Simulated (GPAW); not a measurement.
## Li K ELNES/XANES of LiTiO2 (R3m) from DFT

Aim: the near-edge shape at the Li K edge of LiTiO2 (R3m), and what the core hole does to it.

Main program and level: GPAW 26.7.0; X-ray absorption from dipole matrix elements to empty bands, plane-wave PAW LDA.

Report form: the programs' logs are mostly left out.

## Step 1: Set-up

Symmetry: R3m, No. 160, trigonal system. Conventional cell: a = 2.917 Å, b = 2.917 Å, c = 15.678 Å, α = 90.00°, β = 90.00°, γ = 120.00°. Nearest to Ti lie 6 O at 2.06 to 2.07 Å. Nearest to O lie 3 Ti at 2.07 Å and 3 Li at 2.13 Å. Nearest to O lie 3 Ti at 2.06 Å and 3 Li at 2.28 Å. Li has 6 O at 2.13 to 2.28 Å nearest. Farther neighbours and most contacts between anions are not listed.

## Step 2: The field without a hole

A plain self-consistent run shows whether there is a gap, which decides the set-up of the core-hole run.

Contents of scf.py:

```python
import numpy as np
from ase import Atoms
from ase.parallel import parprint, paropen
from gpaw import GPAW, PW, FermiDirac, Mixer, MixerDif, setup_paths
from gpaw.test import gen
setup_paths.insert(0, '.')
gen('Li', name='nch1s', xcname='LDA', corehole=(1, 0, 0), write_xml=True)
from gpaw.mpi import world
world.barrier()

atoms = Atoms('TiO2Li',
    cell=[[1.45871281, 0.84218824, 5.22609084],
     [-1.45871281, 0.84218824, 5.22609084],
     [0, -1.68437647, 5.22609084]],
    scaled_positions=[[0.001256, 0.001256, 0.001256],
     [0.411449, 0.411449, 0.411449],
     [0.592647, 0.592647, 0.592647],
     [0.827982, 0.827982, 0.827982]],
    pbc=True)
atoms.calc = calc = GPAW(legacy_gpaw=True, mode=PW(500), xc='LDA', setups={3: 'nch1s'},
    kpts={'size': (10, 10, 10), 'gamma': True}, occupations=FermiDirac(0.05),
    charge=0, mixer=Mixer(0.1, 5, 50), maxiter=150,
    convergence={'density': 0.0001}, txt='scf.txt')
energy = atoms.get_potential_energy() + calc.get_reference_energy()
ef = calc.get_fermi_level()
out = dict(energy=energy, fermi=ef, forces=atoms.get_forces().tolist())
parprint(f'all-electron energy {energy:.4f} eV, Fermi level {ef:.4f} eV')
ev = np.array([[calc.get_eigenvalues(k, s) for k in range(len(calc.get_ibz_k_points()))] for s in range(calc.get_number_of_spins())])
out['homo'], out['lumo'], out['counts'] = ev[ev < ef].max(), ev[ev > ef].min(), sorted(set((ev < ef).sum((0, 2)).tolist()))
out['filled'] = (ev[:, 0] < ef).sum(1).tolist()
import json
with paropen('out.json', 'w') as f:
    json.dump(out, f)
```

The run is started by

```
$ OMP_NUM_THREADS=1 mpirun -n 4 gpaw python scf.py
```

Wall time 2.6 min (4 MPI ranks of Arm Neoverse N1, shared host); peak memory 0.26 GiB.

The mesh shows no gap, so the system is treated as a metal and the core electron is put at the Fermi level (neutral cell).

## Step 3: Spectrum without a core hole, Li atom 4

This cheap baseline ignores the attraction of the hole: it shows the absorber's empty states as they are in the ground state. The data set with a hole of occupation 0 only carries the core orbital.

The absorber has 3 O at 2.13 Å and 3 O at 2.28 Å (distorted trigonal prismatic, site symmetry 3m).

Contents of xas.py:

```python
import numpy as np
from ase import Atoms
from ase.parallel import parprint, paropen
from gpaw import GPAW, PW, FermiDirac, Mixer, MixerDif, setup_paths
from gpaw.test import gen
setup_paths.insert(0, '.')
gen('Li', name='nch1s', xcname='LDA', corehole=(1, 0, 0), write_xml=True)
from gpaw.mpi import world
world.barrier()

atoms = Atoms('TiO2Li',
    cell=[[1.45871281, 0.84218824, 5.22609084],
     [-1.45871281, 0.84218824, 5.22609084],
     [0, -1.68437647, 5.22609084]],
    scaled_positions=[[0.001256, 0.001256, 0.001256],
     [0.411449, 0.411449, 0.411449],
     [0.592647, 0.592647, 0.592647],
     [0.827982, 0.827982, 0.827982]],
    pbc=True)
atoms.calc = calc = GPAW(legacy_gpaw=True, mode=PW(500), xc='LDA', setups={3: 'nch1s'},
    kpts={'size': (13, 13, 13), 'gamma': True}, occupations=FermiDirac(0.1),
    charge=0, mixer=Mixer(0.1, 5, 50), maxiter=150,
    convergence={'density': 0.0001}, txt='scf.txt')
energy = atoms.get_potential_energy() + calc.get_reference_energy()
ef = calc.get_fermi_level()
out = dict(energy=energy, fermi=ef, forces=atoms.get_forces().tolist())
parprint(f'all-electron energy {energy:.4f} eV, Fermi level {ef:.4f} eV')
ev = np.array([[calc.get_eigenvalues(k, s) for k in range(len(calc.get_ibz_k_points()))] for s in range(calc.get_number_of_spins())])
out['homo'], out['lumo'], out['counts'] = ev[ev < ef].max(), ev[ev > ef].min(), sorted(set((ev < ef).sum((0, 2)).tolist()))
out['filled'] = (ev[:, 0] < ef).sum(1).tolist()

from ase.units import Ha
from gpaw.xas import dipole_matrix_elements
nb = int(calc.get_number_of_electrons() / 2) + 31
top = nb
nscf = calc.fixed_density(kpts={'size': (10, 10, 10), 'gamma': True},
    convergence={'eigenstates': 1.0}, txt='nscf.txt')
nscf.diagonalize_full_hamiltonian(nbands=nb)
cell = atoms.cell.array
ops = [cell.T @ U.T @ np.linalg.inv(cell.T) for U in nscf.wfs.kd.symmetry.op_scc]
E = np.arange(-25, 34, 0.1)
fwhm = np.interp(E, [4, 25], [0.9, 3.5])
Y, X, zero, highest = 0, 0, 1e9, 1e9
for spin in range(nscf.get_number_of_spins()):
    wfs = nscf.wfs
    A = dipole_matrix_elements(wfs.setups[3])
    eps = np.zeros((wfs.kd.nibzkpts, nb))
    d = np.zeros((3, A.shape[1], wfs.kd.nibzkpts, nb), complex)
    for kpt in wfs.kpt_u:
        if kpt.s == spin and 3 in kpt.P_ani:
            eps[kpt.k] = kpt.eps_n * Ha
            d[:, :, kpt.k] = (kpt.weight * wfs.nspins / 2) ** 0.5 * np.inner(A, kpt.P_ani[3])
    world.sum(eps)
    world.sum(d)
    T = np.einsum('amkn,bmkn->abkn', d, d.conj()).real
    T = sum(np.einsum('ai,ijkn,bj->abkn', R, T, R) for R in ops) / len(ops)
    empty = eps > ef
    zero, highest = min(zero, eps[empty].min()), min(highest, eps[:, top - 1].min())
    lines = [(eps, T, empty)] if spin == 0 else lines + [(eps, T, empty)]
for eps, T, empty in lines:
    f = np.einsum('aakn->akn', T).reshape(3, -1)
    x = eps.ravel() - zero
    w = np.interp(x, E, fwhm) / 2.35482
    g = np.exp(-0.5 * ((E[:, None] - x) / w) ** 2) / (w * (2 * np.pi) ** 0.5)
    Y = Y + (f * empty.ravel()) @ g.T
    X = X + (f * ~empty.ravel()) @ g.T
out.update(E=E.round(2).tolist(), xas=Y.tolist(), xes=X.tolist(), zero=zero, valid=highest - zero, nk=len(eps), nb=nb)
for i in range(0, len(E), 10):
    parprint(f'{E[i]:7.2f}', *(f'{v:10.3e}' for v in Y[:, i]))
import json
with paropen('out.json', 'w') as f:
    json.dump(out, f)
```

The run is started by

```
$ OMP_NUM_THREADS=1 mpirun -n 4 gpaw python xas.py
```

Wall time 12 min (4 MPI ranks); peak memory 0.48 GiB.

The Li K spectrum, Li atom 4, no core hole (energy from the lowest empty level; intensity scaled to a mean of 1 over the first 20 eV; polarised curves are means over the symmetry-equivalent atoms):

```tsv
E (eV)	isotropic	ε ⊥ c	ε ∥ c
-2.0	0.00	0.00	0.00
-1.4	0.00	0.00	0.00
-0.8	0.00	0.00	0.00
-0.2	0.02	0.02	0.03
0.4	0.05	0.04	0.05
1.0	0.05	0.05	0.04
1.6	0.04	0.05	0.03
2.2	0.08	0.09	0.07
2.8	0.35	0.40	0.27
3.4	0.40	0.47	0.28
4.0	0.15	0.16	0.14
4.6	0.32	0.40	0.17
5.2	1.10	1.51	0.28
5.8	1.49	2.03	0.41
6.4	0.74	0.84	0.56
7.0	0.40	0.18	0.85
7.6	0.56	0.25	1.18
8.2	0.74	0.47	1.26
8.8	0.91	0.60	1.51
9.4	1.34	0.76	2.49
10.0	1.82	1.10	3.26
10.6	2.12	1.70	2.94
11.2	2.60	2.63	2.52
11.8	3.19	3.55	2.46
12.4	3.30	3.83	2.24
13.0	2.89	3.36	1.94
13.6	2.22	2.48	1.70
14.2	1.52	1.60	1.36
14.8	0.96	0.97	0.96
15.4	0.63	0.62	0.64
16.0	0.47	0.47	0.45
16.6	0.41	0.44	0.35
17.2	0.42	0.47	0.32
17.8	0.44	0.50	0.33
18.4	0.46	0.51	0.36
19.0	0.47	0.50	0.40
19.6	0.47	0.49	0.44
20.2	0.47	0.47	0.47
20.8	0.47	0.46	0.50
21.4	0.48	0.45	0.54
22.0	0.49	0.45	0.57
22.6	0.51	0.47	0.60
23.2	0.54	0.50	0.64
23.8	0.58	0.53	0.68
24.4	0.61	0.55	0.71
25.0	0.62	0.56	0.74
25.6	0.62	0.56	0.74
26.2	0.60	0.54	0.71
26.8	0.56	0.52	0.65
27.4	0.52	0.50	0.57
28.0	0.50	0.50	0.49
28.6	0.50	0.52	0.44
29.2	0.51	0.55	0.42
29.8	0.52	0.57	0.42
30.4	0.53	0.58	0.44
31.0	0.54	0.57	0.48
31.6	0.54	0.55	0.53
```

Main maxima below 24 eV (height): 3.2 eV (0.46), 5.7 eV (1.53) and 12.2 eV (3.33). A K edge sees empty p states on the absorber.

The same matrix elements for filled bands give the Li K emission of Li atom 4 (ground-state approximation; energy from the lowest empty level, largest value 1):

```tsv
E (eV)	emission
-24.00	0.00
-23.25	0.00
-22.50	0.00
-21.75	0.00
-21.00	0.00
-20.25	0.03
-19.50	0.16
-18.75	0.12
-18.00	0.01
-17.25	0.00
-16.50	0.00
-15.75	0.00
-15.00	0.00
-14.25	0.00
-13.50	0.00
-12.75	0.00
-12.00	0.00
-11.25	0.00
-10.50	0.00
-9.75	0.00
-9.00	0.00
-8.25	0.02
-7.50	0.30
-6.75	0.85
-6.00	0.96
-5.25	0.63
-4.50	0.42
-3.75	0.15
-3.00	0.01
-2.25	0.00
-1.50	0.00
-0.75	0.05
0.00	0.04
0.75	0.00
1.50	0.00
2.25	0.00
3.00	0.00
```

Emission maxima: -19.2 eV (0.20), -6.2 eV (1.00) and -0.4 eV (0.07).

## Step 4: Supercell without a hole, the energy reference

The photon energy needs a difference of total energies, so the cell and mesh of the coming hole run are first run without a hole.

Contents of scf.py:

```python
import numpy as np
from ase import Atoms
from ase.parallel import parprint, paropen
from gpaw import GPAW, PW, FermiDirac, Mixer, MixerDif, setup_paths
from gpaw.test import gen
setup_paths.insert(0, '.')
gen('Li', name='nch1s', xcname='LDA', corehole=(1, 0, 0), write_xml=True)
from gpaw.mpi import world
world.barrier()

atoms = Atoms('Ti7O14Li7',
    cell=[[4.37613844, -0.84218824, -5.22609084],
     [-2.91742563, -3.36875294, -5.22609084],
     [-1.45871281, 4.21094118, -5.22609084]],
    scaled_positions=[[0.998744, 0.998744, 0.998744],
     [0.14160114, 0.57017257, 0.28445829],
     [0.57017257, 0.28445829, 0.14160114],
     [0.28445829, 0.14160114, 0.57017257],
     [0.71302971, 0.85588686, 0.42731543],
     [0.42731543, 0.71302971, 0.85588686],
     [0.85588686, 0.42731543, 0.71302971],
     [0.588551, 0.588551, 0.588551],
     [0.73140814, 0.15997957, 0.87426529],
     [0.15997957, 0.87426529, 0.73140814],
     [0.87426529, 0.73140814, 0.15997957],
     [0.30283671, 0.44569386, 0.01712243],
     [0.01712243, 0.30283671, 0.44569386],
     [0.44569386, 0.01712243, 0.30283671],
     [0.407353, 0.407353, 0.407353],
     [0.55021014, 0.97878157, 0.69306729],
     [0.97878157, 0.69306729, 0.55021014],
     [0.69306729, 0.55021014, 0.97878157],
     [0.12163871, 0.26449586, 0.83592443],
     [0.83592443, 0.12163871, 0.26449586],
     [0.26449586, 0.83592443, 0.12163871],
     [0.172018, 0.172018, 0.172018],
     [0.31487514, 0.74344657, 0.45773229],
     [0.74344657, 0.45773229, 0.31487514],
     [0.45773229, 0.31487514, 0.74344657],
     [0.88630371, 0.02916086, 0.60058943],
     [0.60058943, 0.88630371, 0.02916086],
     [0.02916086, 0.60058943, 0.88630371]],
    pbc=True)
atoms.calc = calc = GPAW(legacy_gpaw=True, mode=PW(500), xc='LDA', setups={21: 'nch1s'},
    kpts={'size': (3, 3, 3), 'gamma': True}, occupations=FermiDirac(0.1),
    charge=0, mixer=Mixer(0.1, 5, 50), maxiter=150,
    convergence={'density': 0.0001}, txt='scf.txt')
energy = atoms.get_potential_energy() + calc.get_reference_energy()
ef = calc.get_fermi_level()
out = dict(energy=energy, fermi=ef, forces=atoms.get_forces().tolist())
parprint(f'all-electron energy {energy:.4f} eV, Fermi level {ef:.4f} eV')
ev = np.array([[calc.get_eigenvalues(k, s) for k in range(len(calc.get_ibz_k_points()))] for s in range(calc.get_number_of_spins())])
out['homo'], out['lumo'], out['counts'] = ev[ev < ef].max(), ev[ev > ef].min(), sorted(set((ev < ef).sum((0, 2)).tolist()))
out['filled'] = (ev[:, 0] < ef).sum(1).tolist()
import json
with paropen('out.json', 'w') as f:
    json.dump(out, f)
```

The run is started by

```
$ OMP_NUM_THREADS=1 mpirun -n 4 gpaw python scf.py
```

Elapsed: 4.1 min, on 4 MPI ranks; peak memory 0.47 GiB; 16 min of CPU time.

Reference energy: -192223.889 eV with the cores included.

## Step 5: Spectrum with XCH, Li atom 4

The holes are 6.9 Å apart. In GPAW the data set carries the hole's charge, so charge=0 means a charged cell and charge=-1 a neutral one. The excited electron is kept in the cell, where it fills the lowest empty states and screens the hole. After the field has converged, empty bands are computed with the density fixed and the dipole matrix elements are summed.

Contents of xas.py:

```python
import numpy as np
from ase import Atoms
from ase.parallel import parprint, paropen
from gpaw import GPAW, PW, FermiDirac, Mixer, MixerDif, setup_paths
from gpaw.test import gen
setup_paths.insert(0, '.')
gen('Li', name='fch1s', xcname='LDA', corehole=(1, 0, 1), write_xml=True)
from gpaw.mpi import world
world.barrier()

atoms = Atoms('Ti7O14Li7',
    cell=[[4.37613844, -0.84218824, -5.22609084],
     [-2.91742563, -3.36875294, -5.22609084],
     [-1.45871281, 4.21094118, -5.22609084]],
    scaled_positions=[[0.998744, 0.998744, 0.998744],
     [0.14160114, 0.57017257, 0.28445829],
     [0.57017257, 0.28445829, 0.14160114],
     [0.28445829, 0.14160114, 0.57017257],
     [0.71302971, 0.85588686, 0.42731543],
     [0.42731543, 0.71302971, 0.85588686],
     [0.85588686, 0.42731543, 0.71302971],
     [0.588551, 0.588551, 0.588551],
     [0.73140814, 0.15997957, 0.87426529],
     [0.15997957, 0.87426529, 0.73140814],
     [0.87426529, 0.73140814, 0.15997957],
     [0.30283671, 0.44569386, 0.01712243],
     [0.01712243, 0.30283671, 0.44569386],
     [0.44569386, 0.01712243, 0.30283671],
     [0.407353, 0.407353, 0.407353],
     [0.55021014, 0.97878157, 0.69306729],
     [0.97878157, 0.69306729, 0.55021014],
     [0.69306729, 0.55021014, 0.97878157],
     [0.12163871, 0.26449586, 0.83592443],
     [0.83592443, 0.12163871, 0.26449586],
     [0.26449586, 0.83592443, 0.12163871],
     [0.172018, 0.172018, 0.172018],
     [0.31487514, 0.74344657, 0.45773229],
     [0.74344657, 0.45773229, 0.31487514],
     [0.45773229, 0.31487514, 0.74344657],
     [0.88630371, 0.02916086, 0.60058943],
     [0.60058943, 0.88630371, 0.02916086],
     [0.02916086, 0.60058943, 0.88630371]],
    pbc=True)
atoms.calc = calc = GPAW(legacy_gpaw=True, mode=PW(500), xc='LDA', setups={21: 'fch1s'},
    kpts={'size': (3, 3, 3), 'gamma': True}, occupations=FermiDirac(0.1),
    charge=-1, mixer=Mixer(0.1, 5, 50), maxiter=150,
    convergence={'density': 0.0001}, txt='scf.txt')
energy = atoms.get_potential_energy() + calc.get_reference_energy()
ef = calc.get_fermi_level()
out = dict(energy=energy, fermi=ef, forces=atoms.get_forces().tolist())
parprint(f'all-electron energy {energy:.4f} eV, Fermi level {ef:.4f} eV')
ev = np.array([[calc.get_eigenvalues(k, s) for k in range(len(calc.get_ibz_k_points()))] for s in range(calc.get_number_of_spins())])
out['homo'], out['lumo'], out['counts'] = ev[ev < ef].max(), ev[ev > ef].min(), sorted(set((ev < ef).sum((0, 2)).tolist()))
out['filled'] = (ev[:, 0] < ef).sum(1).tolist()

from ase.units import Ha
from gpaw.xas import dipole_matrix_elements
nb = int(calc.get_number_of_electrons() / 2) + 198
top, nb = nb, nb + 8 + nb // 12
nscf = calc.fixed_density(kpts={'size': (4, 4, 4), 'gamma': True}, nbands=nb,
    convergence={'bands': top, 'eigenstates': 1e-5}, maxiter=60, txt='nscf.txt')
cell = atoms.cell.array
ops = [cell.T @ U.T @ np.linalg.inv(cell.T) for U in nscf.wfs.kd.symmetry.op_scc]
E = np.arange(-6, 34, 0.1)
fwhm = np.interp(E, [4, 25], [0.9, 3.5])
Y, X, zero, highest = 0, 0, 1e9, 1e9
for spin in range(nscf.get_number_of_spins()):
    wfs = nscf.wfs
    A = dipole_matrix_elements(wfs.setups[21])
    eps = np.zeros((wfs.kd.nibzkpts, nb))
    d = np.zeros((3, A.shape[1], wfs.kd.nibzkpts, nb), complex)
    for kpt in wfs.kpt_u:
        if kpt.s == spin and 21 in kpt.P_ani:
            eps[kpt.k] = kpt.eps_n * Ha
            d[:, :, kpt.k] = (kpt.weight * wfs.nspins / 2) ** 0.5 * np.inner(A, kpt.P_ani[21])
    world.sum(eps)
    world.sum(d)
    T = np.einsum('amkn,bmkn->abkn', d, d.conj()).real
    T = sum(np.einsum('ai,ijkn,bj->abkn', R, T, R) for R in ops) / len(ops)
    empty = eps > ef
    zero, highest = min(zero, eps[empty].min()), min(highest, eps[:, top - 1].min())
    lines = [(eps, T, empty)] if spin == 0 else lines + [(eps, T, empty)]
for eps, T, empty in lines:
    f = np.einsum('aakn->akn', T).reshape(3, -1)
    x = eps.ravel() - zero
    w = np.interp(x, E, fwhm) / 2.35482
    g = np.exp(-0.5 * ((E[:, None] - x) / w) ** 2) / (w * (2 * np.pi) ** 0.5)
    Y = Y + (f * empty.ravel()) @ g.T
    X = X + (f * ~empty.ravel()) @ g.T
out.update(E=E.round(2).tolist(), xas=Y.tolist(), xes=X.tolist(), zero=zero, valid=highest - zero, nk=len(eps), nb=nb)
for i in range(0, len(E), 10):
    parprint(f'{E[i]:7.2f}', *(f'{v:10.3e}' for v in Y[:, i]))
import json
with paropen('out.json', 'w') as f:
    json.dump(out, f)
```

The run is started by

```
$ OMP_NUM_THREADS=1 mpirun -n 4 gpaw python xas.py
```

The job ended after 23 min (4 MPI ranks; peak memory 1 GiB; 1.5 h of CPU time).

The Li K spectrum, Li atom 4, excited-electron core hole (neutral cell) (energy from the lowest empty level; intensity scaled to a mean of 1 over the first 20 eV; polarised curves are means over the symmetry-equivalent atoms):

```tsv
E (eV)	isotropic	ε ⊥ c	ε ∥ c
-2.00	0.00	0.00	0.00
-1.25	0.00	0.00	0.00
-0.50	0.02	0.02	0.02
0.25	0.14	0.15	0.11
1.00	0.27	0.33	0.14
1.75	0.96	1.28	0.31
2.50	3.14	3.96	1.49
3.25	1.72	1.72	1.71
4.00	2.74	3.26	1.68
4.75	2.29	1.36	4.14
5.50	1.56	0.22	4.24
6.25	0.94	0.19	2.43
7.00	1.33	1.20	1.59
7.75	2.38	2.87	1.39
8.50	2.37	2.90	1.33
9.25	1.67	2.08	0.85
10.00	1.01	1.28	0.48
10.75	0.68	0.79	0.46
11.50	0.46	0.48	0.42
12.25	0.36	0.34	0.39
13.00	0.30	0.27	0.36
13.75	0.23	0.19	0.29
14.50	0.18	0.16	0.23
15.25	0.17	0.17	0.19
16.00	0.19	0.20	0.18
16.75	0.24	0.26	0.21
17.50	0.29	0.30	0.28
18.25	0.33	0.33	0.35
19.00	0.36	0.34	0.42
19.75	0.39	0.35	0.49
20.50	0.44	0.38	0.55
21.25	0.48	0.42	0.60
22.00	0.53	0.48	0.63
22.75	0.57	0.53	0.65
23.50	0.59	0.57	0.65
24.25	0.59	0.57	0.62
25.00	0.56	0.56	0.56
25.75	0.52	0.53	0.48
26.50	0.49	0.53	0.42
27.25	0.49	0.54	0.38
28.00	0.50	0.56	0.39
28.75	0.52	0.57	0.42
29.50	0.52	0.55	0.48
30.25	0.51	0.50	0.52
31.00	0.48	0.46	0.53
31.75	0.45	0.42	0.50
```

Main maxima below 24 eV (height): 2.5 eV (3.14), 4.2 eV (2.90), 8.1 eV (2.53) and 23.7 eV (0.59). 

The total-energy difference is 58.28 eV. One term is added: -3.34 eV, since the hole is spin-paired here and a spin-polarised one costs that much less in the free atom (computed apart). The photon energy is then 54.94 eV. The tabulated edge of the element is 54.7 eV. The functional leaves an error in such absolute values: in the free atom LDA prices this hole 1.0 eV below PBE (computed apart), and PBE is itself good to a few eV.

## Step 6: Reference energy of the cell

The cell and mesh change for the next run, so it gets a reference energy of its own.

Contents of scf.py:

```python
import numpy as np
from ase import Atoms
from ase.parallel import parprint, paropen
from gpaw import GPAW, PW, FermiDirac, Mixer, MixerDif, setup_paths
from gpaw.test import gen
setup_paths.insert(0, '.')
gen('Li', name='nch1s', xcname='LDA', corehole=(1, 0, 0), write_xml=True)
from gpaw.mpi import world
world.barrier()

atoms = Atoms('TiO2Li',
    cell=[[-2.91742563, 0, 0],
     [1.45871281, -2.52656471, 0],
     [1.45871281, 0.84218824, 5.22609084]],
    scaled_positions=[[0.002512, 0.001256, 0.003768],
     [0.822898, 0.411449, 0.234347],
     [0.185294, 0.592647, 0.777941],
     [0.655964, 0.827982, 0.483946]],
    pbc=True)
atoms.calc = calc = GPAW(legacy_gpaw=True, mode=PW(500), xc='LDA', setups={3: 'nch1s'},
    kpts={'size': (8, 8, 8), 'gamma': True}, occupations=FermiDirac(0.1),
    charge=0, mixer=Mixer(0.1, 5, 50), maxiter=150,
    convergence={'density': 0.0001}, txt='scf.txt')
energy = atoms.get_potential_energy() + calc.get_reference_energy()
ef = calc.get_fermi_level()
out = dict(energy=energy, fermi=ef, forces=atoms.get_forces().tolist())
parprint(f'all-electron energy {energy:.4f} eV, Fermi level {ef:.4f} eV')
ev = np.array([[calc.get_eigenvalues(k, s) for k in range(len(calc.get_ibz_k_points()))] for s in range(calc.get_number_of_spins())])
out['homo'], out['lumo'], out['counts'] = ev[ev < ef].max(), ev[ev > ef].min(), sorted(set((ev < ef).sum((0, 2)).tolist()))
out['filled'] = (ev[:, 0] < ef).sum(1).tolist()
import json
with paropen('out.json', 'w') as f:
    json.dump(out, f)
```

The run is started by

```
$ OMP_NUM_THREADS=1 mpirun -n 4 gpaw python scf.py
```

Run time: 42 s. Hardware: 4 MPI ranks; peak memory 0.21 GiB.

(Continued in part 2 of 2.)

[Logs are printed without paths, hosts, clocks, repeated set-up lines and the standing remarks that a program may print on its own settings, such as how far it seeks lower states.]

[Hosts, paths, dates, database ids (printed as entryN), source tags and the programs' standing remarks are cut or masked in the printed files.]

[Lists of maxima count a maximum above −3 eV only where it reaches 4 % of the highest in the window and stands out from its surroundings by 2 % of it (1.5 % where it reaches 55 %); shoulders and weaker maxima are passed over, and of the rest the first, up to two pre-edge ones and the few strongest are named.]
